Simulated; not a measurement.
# Deformation potentials and stress shifts of the E2g Raman mode in hexagonal ruthenium

Ruthenium films often grow with the hexagonal c axis normal to the substrate. To use the E2g Raman line as a stress gauge in such a film, we need its shift for each GPa of in-plane stress. Two deformation potentials give the response to any strain that keeps the hexagonal symmetry, and so also the frequency under pressure.

## From strain to two potentials

In the E2g mode the two atoms of the cell move against each other in the basal plane. The two directions of motion are equivalent, so the mode is a doublet. We start from its harmonic frequency as a function of strain and expand about the relaxed crystal.

A strain that keeps the main axis and the equivalence of the in-plane directions has ε_xx = ε_yy and no shear. It leaves the doublet unsplit and has two independent parts, ε_xx + ε_yy and ε_zz. Dropping second and higher orders gives

Δω = a (ε_xx + ε_yy) + b ε_zz

One path in strain cannot separate a from b. We therefore take two: equal biaxial stress in the plane with the c axis free, and uniaxial stress along c with the plane free. Let X and Z be the changes of ε_xx + ε_yy and of ε_zz between the ends of a path, and Δ the change of frequency. Then

Δ₁ = a X₁ + b Z₁

Δ₂ = a X₂ + b Z₂

Cramer's rule gives

det = X₁Z₂ − X₂Z₁

a = (Δ₁Z₂ − Δ₂Z₁) / det

b = (X₁Δ₂ − X₂Δ₁) / det

The determinant vanishes if both paths have the same ratio of the two strain parts. Differences between ends at nearly opposite strains largely cancel the quadratic terms.

## The computed input

The frequencies, strains and stresses are computed in the local density approximation (LDA). The starting structure came from the Crystallography Open Database and was relaxed at this level. The atoms of this structure sit at positions fixed by symmetry, so no internal relaxation enters the potentials. One setting was not constant: the biaxial run at +1 % used a finer real-space grid in the plane than the runs at rest and at −1 %. The effect of this change on the frequency is not separated here, so it remains in Δ₁ and in everything derived from it.

| quantity | symbol | value | unit | origin |
| --- | --- | --- | --- | --- |
| frequency at rest | ω_0 | 211.57 | cm⁻¹ | computed [1] |
| pressure of the withheld run | P^* | 7.781 | GPa | computed [1] |
| its strain along a | ε_xx^* | −0.6990 | % | computed [1] |
| its strain along c | ε_zz^* | −0.6110 | % | computed [1] |
| nominal setting of that run (volume ratio) | x^* | 0.98 | – | imposed in the run |
| shift read from a spectrum | Δω | 0.08 | cm⁻¹ | chosen condition |

[1] Computed: unnamed code, plane waves and PAW, LDA, linear response at the zone centre, on cells relaxed at the same level.

Rows at ±1 % on the two paths (computed: unnamed code, plane waves and PAW, LDA, linear response at the zone centre, on cells relaxed at the same level):

| path | ε_xx (%) | ε_zz (%) | σ (GPa, tension +) | ω (cm⁻¹) |
| --- | --- | --- | --- | --- |
| biaxial | −1.000 | 0.570 | −8.015 | 211.65 |
| biaxial | 1.000 | −0.565 | 7.095 | 210.86 |
| uniaxial | 0.247 | −1.000 | −6.496 | 216.44 |
| uniaxial | −0.229 | 1.000 | 6.189 | 206.55 |

## Solving for a and b

Percentages are divided by 100 to give pure strains. For the biaxial path,

X₁ = 2 × [1.000 − (−1.000)] / 100 = 0.04000

Z₁ = (−0.565 − 0.570) / 100 = −0.01135

Δ₁ = 210.86 − 211.65 = −0.7900 cm⁻¹

For the uniaxial path,

X₂ = 2 × (−0.229 − 0.247) / 100 = −0.009520

Z₂ = [1.000 − (−1.000)] / 100 = 0.02000

Δ₂ = 206.55 − 216.44 = −9.890 cm⁻¹

The determinant is

det = 0.04000 × 0.02000 − (−0.009520) × (−0.01135) = 6.919×10⁻⁴

and the potentials follow:

a = [(−0.7900) × 0.02000 − (−9.890) × (−0.01135)] / (6.919×10⁻⁴) = −185.1 cm⁻¹

b = [0.04000 × (−9.890) − (−0.009520) × (−0.7900)] / (6.919×10⁻⁴) = −582.6 cm⁻¹

Both are frequencies per unit strain. Stretching the crystal in either way lowers the line, and stretching along c does so more strongly.

## Hydrostatic pressure

A run at a nominal volume ratio of 0.98 was kept out of the fit. With its two strains in per cent,

Δω* = [2 × (−185.1) × (−0.6990) + (−582.6) × (−0.6110)] / 100

Δω* = (258.8 + 356.0) / 100 = 6.15 cm⁻¹

The predicted frequency at 7.781 GPa is therefore

ω = 211.57 + 6.15 = 217.72 cm⁻¹

and the mean shift for each GPa of pressure is

k_P = 6.15 / 7.781 = 0.790 cm⁻¹/GPa

## Stress in a c-plane film

A film with a free surface and equal in-plane stresses follows the biaxial path. Its coefficient comes directly from the ends of that path, with tension positive:

k_σ = −0.7900 / [7.095 − (−8.015)] = −0.0523 cm⁻¹/GPa

It is small because two large effects oppose each other. Between the ends of the path, the in-plane stretch contributes about −7.4 cm⁻¹ and the accompanying contraction along c about +6.6 cm⁻¹.

Suppose that a spectrum shows a shift of +0.08 cm⁻¹. The linear law reads it as

σ = 0.08 / (−0.0523) = −1.53 GPa

ε_xx = 0.08 × [1.000 − (−1.000)] / (−0.7900) = −0.203 %

The biaxial rows show how little this reading is worth. At −1.000 % strain and −8.015 GPa the computed shift from rest is also 211.65 − 211.57 = 0.08 cm⁻¹, at about five times the inferred stress. On the tensile side the shift is 210.86 − 211.57 = −0.71 cm⁻¹. Taken from rest to each end, the coefficient is thus about −0.01 cm⁻¹/GPa in compression and −0.10 cm⁻¹/GPa in tension. The tensile value, like k_σ, compares frequencies from two different real-space grids and has an undetermined error from that. The strong change of slope does not depend on it: from rest to −1 %, on the coarser grid, the line barely moves, while from +1 % to a larger tension, both on the finer grid, it falls clearly. A parabola through the three frequencies has its maximum between rest and −1 %, so one small upward shift can belong to two different compressive stresses.

| step | symbol | value | unit |
| --- | --- | --- | --- |
| change of ε_xx + ε_yy on the biaxial path | X_1 | 0.04000 | – |
| change of ε_zz on it | Z_1 | −0.01135 | – |
| change of ε_xx + ε_yy on the uniaxial path | X_2 | −0.009520 | – |
| change of ε_zz on it | Z_2 | 0.02000 | – |
| change on the biaxial path | Δ_1 | −0.7900 | cm⁻¹ |
| change on the uniaxial path | Δ_2 | −9.890 | cm⁻¹ |
| determinant | det | 6.919×10⁻⁴ | – |
| potential a, for strain in the plane | a | −185.1 | cm⁻¹ |
| potential b, for strain along c | b | −582.6 | cm⁻¹ |
| predicted shift | Δω^* | 6.15 | cm⁻¹ |
| shift for each GPa of in-plane stress in a c-plane film | k_σ | −0.0523 | cm⁻¹/GPa |
| shift for each GPa of pressure, from the prediction | k_P | 0.790 | cm⁻¹/GPa |
| in-plane stress that it stands for, tension positive | σ | −1.53 | GPa |
| and the in-plane strain | ε_xx | −0.203 | % |

## Comparison with the withheld run

| quantity | by hand | reference | unit | hand value less reference |
| --- | --- | --- | --- | --- |
| shift under hydrostatic stress | 6.15 | 6.24 (a) | cm⁻¹ | −0.090 (−1.4 %) |

(a) Full calculation of the withheld run, as in [1].

The reference is a full linear-response calculation at the same LDA level, not a measurement. The estimate is low by 0.090 cm⁻¹, or 1.4 %. A small part of this comes from the strains put in: those listed give slightly less compression than the imposed volume ratio of 0.98, which lowers the estimate a little. The linear two-potential form thus works well for this compression, but the comparison does not test the functional.

Curvature along the two separate paths does not explain the sign of the miss. On both, the mean of the end frequencies lies below the rest value, which by itself would make a linear estimate too high. The full calculations show that along the hydrostatic path itself the frequency curves upward with strain, which accounts for a good part of the miss. A positive second-order term coupling the two paths must therefore outweigh their separate curvatures. The close agreement thus rests partly on second-order terms that nearly cancel under hydrostatic pressure, and it cannot be carried over to other strain paths. What remains of the miss is too small to assign: the fitted slopes are averages over finite strains, the listed strains are slightly off the imposed volume, and the grid changes along the biaxial path.

## What the agreement says about ruthenium

To first order, hydrostatic pressure is the sum of an equal biaxial compression and an equal uniaxial compression along c. The biaxial part supplies only about 0.4 cm⁻¹ of the predicted shift. The agreement is therefore mainly a check on the response to stress along c, helped by the near cancellation of the second-order terms, and says little about the film coefficient.

This fits the motion itself: neighbouring basal planes slide over each other, and bringing them closer stiffens the restoring force. In-plane compression at fixed plane spacing also stiffens the mode, but in a c-plane film it pushes the planes apart, which nearly cancels that gain.

The E2g line of ruthenium is thus a usable gauge of pressure but a poor one of c-plane film stress. The average film shift, about 0.05 cm⁻¹ downward for each GPa of tension, is below what a common spectrometer resolves, and the coefficient changes strongly with the stress itself. Its computed value also contains the undetermined effect of the grid change between the two ends of the biaxial path. Either use would first need a measured calibration.

Measured cost of this study's runs, whether or not they are used above (LDA, Ru, 2 atoms, cutoff 420 eV), on shared hosts:

| run | k-mesh | hardware | runs | wall time |
| --- | --- | --- | --- | --- |
| cell relaxation | 9×9×6 | 4 threads of Arm Neoverse V2 | 1 | 1.7 s |
| cell relaxation | 18×18×10 | 4 threads of Arm Neoverse V2 | 1 | 5.2 s |
| cell relaxation | 18×18×12 | 4 threads of Arm Neoverse V2 | 17 | 5 to 21 s each |
| DFPT phonons | 18×18×12 | 4 threads of Arm Neoverse V2 | 17 | 19 to 22 s each |
| cell relaxation | 9×9×6 | 4 threads of AMD EPYC 9B45 (Zen 5) | 1 | 0.9 s |
| cell relaxation | 18×18×10 | 4 threads of AMD EPYC 9B45 (Zen 5) | 1 | 2.3 s |
| cell relaxation | 18×18×12 | 4 threads of AMD EPYC 9B45 (Zen 5) | 10 | 2.2 to 3.4 s each |
| DFPT phonons | 18×18×12 | 4 threads of AMD EPYC 9B45 (Zen 5) | 10 | 8.8 to 9.8 s each |
